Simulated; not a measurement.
# Bi2Te3 (Tellurobismuthite): convergence and level of theory in optics, part 2 of 2

How far do the settings move the optical read-outs of Bi2Te3 (Tellurobismuthite)?

DFT, PBE, plane-wave PAW, default files, scalar-relativistic, independent-particle optical response without local fields.

So far, electronic dielectric constant ε∞, mean over x, y and z (by symmetry where fewer were run): step 2 (spectrum) 42.4.

## 6. Norm-conserving files

Norm-conserving potentials need a higher cutoff and treat the core region otherwise than PAW, so they check the potentials.

This step: DFT, PBE, plane waves, norm-conserving files, scalar-relativistic, independent-particle optical response without local fields.

File input.yaml:

```yaml
crystal:
  lattice:
    - [2.193, 1.2661291403, 10.1656666667]
    - [-2.193, 1.2661291403, 10.1656666667]
    - [0.0, -2.5322582807, 10.1656666667]
  atoms:
    - { symbol: Bi, position: [0.6, 0.6, 0.6] }
    - { symbol: Bi, position: [0.4, 0.4, 0.4] }
    - { symbol: Te, position: [0.7905, 0.7905, 0.7905] }
    - { symbol: Te, position: [0.2095, 0.2095, 0.2095] }
    - { symbol: Te, position: [0.0, 0.0, 0.0] }
kpoints:
  mp_grid: { grid: [6, 6, 6] }
scf:
  occupations: { method: gaussian, width: 0.02 }
hamiltonian:
  xc: pbe
  pseudopotentials: { kind: nc }
output:
  optics:
    e_range: [0, 20]
    de: 0.05
    sigma: 0.1
    nscf_kmesh: { grid: [8, 8, 8] }
    bands: { spectra_wanted_up_to: 20 }
```

On the command line:

```bash
$ dft run input.yaml --threads 4 --pin off --max-ram 8192MiB --backend cpu --events-out ev --progress --plain --runs-dir out
```

Numbers of over 12 decimals in the logs are rounded to 6 here.

Output:

```text
basis.fft_grid_basis auto: the FFT boxes are laid along the combinations [[1, 0, -1], [0, 1, -1], [0, 0, 1]] of the cell's own vectors, 4.386, 4.386 and 10.476 Å long. The dense box has 48×48×120 points. Along the cell's own vectors, as sized, it would have 120×120×120, 6.25 times as many. Of the 12 symmetry operations that the crystal satisfies within crystal.symmetry.tolerance (time reversal apart; of a slab, those [...]
Engine: dft, aarch64-unknown-linux-gnu
Pseudopotentials: kind: nc
Pseudopotential: Bi, nc, valence charge 15, recommended cutoff 897.975746 eV (normal), Bi.nc.paw
Pseudopotential: Te, nc, valence charge 16, recommended cutoff 1120 eV (normal), Te.nc.paw
Functional definition: PBE
  parameter kappa = 0.804
  parameter beta = 0.066725
  exchange = pbe_x(kappa = kappa, mu = beta*pi^2/3)
  correlation = pbe_c(beta = beta)
Crystal: 5 atoms, lattice volume = 169.357 Å³
Basis set: ecut = 1120 eV, 14359 PW (Γ), FFT grids on a1−a3, a2−a3, a3
Bands: 47, of which v1, the nominal top of the filled ones, is band 39 counted from 1 (38 counted from 0)
Symmetry: 12 space group operations
Space group: R-3m (ITA 166), of the structure as read, at distance tolerance 5.5e-5 Å
k-points: 32 of 216
Non-local potential: Bi, projectors of the file, l = 0: 3, l = 1: 3, l = 2: 2, l = 3: 1
Non-local potential: Te, projectors of the file, l = 0: 3, l = 1: 3, l = 2: 2, l = 3: 2
Initial density: superposition of atomic densities (chi_scale 0.1, normalization cell, long waves kept (reshape's long-wave potential 0.06 eV rms))
Initial wavefunctions: pseudopotential atomic-orbital guess
Functional: x = pbe(κ = 0.804, μ = 0.219515), c = pbe(β = 0.066725)
SCF iter   1: F=—  HF=-14011.181877 eV  |F-HF|=—  |Δ(HF+E_count)|=         —  Δρ=1.59e-2  dr2=6.34e-1  ethr=3.10e-3  ⟨swp⟩=28.8  Hψ=15049  notcnv=0
preconditioner: auto → Resta (q_TF=auto, 2.398 Å⁻¹)  ε∞=4.2  [insulator: Δε(μ)=0.348 eV  Ē_g=8.471 eV  σ=0.020 eV  W_gap=1.00  n_scr=42 (ndim 8)  ℏωp=15.1 eV  f_vac=0.006  D(μ)=0.00/eV (n_scr^D=0)  ε∞_Penn≈4.2]
SCF iter   2: F=—  HF=-14011.069134 eV  |F-HF|=—  |Δ(HF+E_count)|=   1.13e-1  Δρ=8.63e-3  dr2=1.61e-1  ethr=8.13e-4  ⟨swp⟩=5.1  Hψ=2954  notcnv=0  defer=61
SCF iter   3: F=—  HF=-14011.059946 eV  |F-HF|=—  |Δ(HF+E_count)|=   9.19e-3  Δρ=2.89e-3  dr2=7.94e-2  ethr=2.07e-4  ⟨swp⟩=7.0  Hψ=3580  notcnv=0  defer=61
SCF iter   4: F=—  HF=-14011.053671 eV  |F-HF|=—  |Δ(HF+E_count)|=   6.28e-3  Δρ=1.20e-3  dr2=2.24e-3  ethr=1.02e-4  ⟨swp⟩=6.0  Hψ=2689  notcnv=0  defer=61
SCF iter   5: F=—  HF=-14011.055292 eV  |F-HF|=—  |Δ(HF+E_count)|=   1.62e-3  Δρ=4.75e-4  dr2=4.89e-4  ethr=2.88e-6  ⟨swp⟩=4.0  Hψ=3869  notcnv=0  defer=61
SCF iter   6: F=—  HF=-14011.055337 eV  |F-HF|=—  |Δ(HF+E_count)|=   4.52e-5  Δρ=1.86e-4  dr2=6.85e-5  ethr=6.27e-7  ⟨swp⟩=4.0  Hψ=3770  notcnv=0  defer=61
SCF iter   7: F=—  HF=-14011.055609 eV  |F-HF|=—  |Δ(HF+E_count)|=   2.72e-4  Δρ=7.71e-5  dr2=1.00e-5  ethr=8.78e-8  ⟨swp⟩=4.8  Hψ=3778  notcnv=0  defer=61
SCF iter   8: F=—  HF=-14011.055610 eV  |F-HF|=—  |Δ(HF+E_count)|=   1.16e-6  Δρ=2.31e-5  dr2=7.86e-7  ethr=1.29e-8  ⟨swp⟩=4.1  Hψ=3534  notcnv=0  defer=61
SCF iter   9: F=-14011.055611 eV  HF=-14011.055610 eV  |F-HF|=2.22e-8  |Δ(HF+E_count)|=   1.69e-7  Δρ=3.98e-6  dr2=2.33e-8  ethr=1.28e-10  ⟨swp⟩=22.9  Hψ=12855  notcnv=0
SCF 1 converged in 9 iterations: F = -14011.055611 eV  dr2 = 2.33e-8
NSCF: frozen V_eff on 65 k-points
```

Wall time 21 min (4 threads of Arm Neoverse V1, shared host); peak memory 4.8 GiB.

Reading the cycles: dr2 is the Hartree energy of the density residual (eV), the measure of convergence; HF is the Harris–Foulkes estimate of the energy, which meets the free energy F at convergence.

The run was cut off at the time limit after its SCF cycle had converged; no result of it is taken.

## 7. The ladder

Missteps, static runs and runs along another axis are left out of this table.

Times are for 4 threads of Arm Neoverse V1, shared host. Results by setting:

| no. | run | least direct gap on the mesh (eV) | electronic dielectric constant ε∞, mean over x, y and z (by symmetry where fewer were run) | absorption onset, first axis (α over 10⁴ cm⁻¹, or the direct gap if that lies higher) (eV) | main peak of Im epsilon, first axis (eV) | time | memory (GiB) |
| --- | --- | --- | --- | --- | --- | --- | --- |
| 1 | spectrum | 0.2919 | 42.43 | 0.5833 | 1.598 | 14 min | 3.1 |
| 2 | functional r2SCAN | 0.5195 | 34.08 | 0.7110 | 1.842 | 7.5 min | 3.6 |
| 3 | functional LDA | 0.2104 | 46.55 | 0.5225 | 1.523 | 14 min | 3.0 |
| 4 | functional PBEsol | 0.2390 | 44.81 | 0.5465 | 1.558 | 15 min | 3.1 |

## 8. What came out

```json
{
  "electronic dielectric constant ε∞, mean over x, y and z (by symmetry where fewer were run) (independent particles)": "42.4",
  "absorption onset, first axis (α over 10⁴ cm⁻¹, or the direct gap if that lies higher)": "0.583 eV",
  "main peak of Im epsilon, first axis": "1.60 eV",
  "centre of weight of the strongest loss peak in the window, first axis": "16.1 eV",
  "photocurrent from vertical transitions in a film 500 nm thick on a perfect mirror (two passes), AM1.5G, no front reflection, all carriers collected": "64.2 mA/cm²"
}
```

In words: ε∞ moves most in “functional r2SCAN” (-20 %), “functional LDA” (+10 %) and “functional PBEsol” (+6 %). The absorption coefficient passes 10⁴ cm⁻¹ at 0.58 eV, in the infrared, so it absorbs across the visible. Across the runs of step 7 the least direct gap on the mesh runs from 0.210 eV (functional LDA) to 0.519 eV (functional r2SCAN), while the wall time spans a factor of 2.0. Excitons and phonon-assisted transitions are missing, and so are local fields; PBE gaps are as a rule too small, which pulls the onset down and ε∞ up, while the missing spin-orbit coupling works the other way with such heavy atoms. In the base run ε includes the program's bounded estimate of what the bands above those summed add. Spin-orbit coupling is left out although heavy atoms are present. Besides steps told in other documents, this task had 1 step that ran out of time; those not told in a step above aren't shown.

[Logs are printed without paths, hosts, clocks, repeated set-up lines and the standing remarks that a program may print on its own settings, such as how far it seeks lower states.]

[Hosts, paths, dates, database ids (printed as entryN), source tags and the programs' standing remarks are cut or masked in the printed files.]
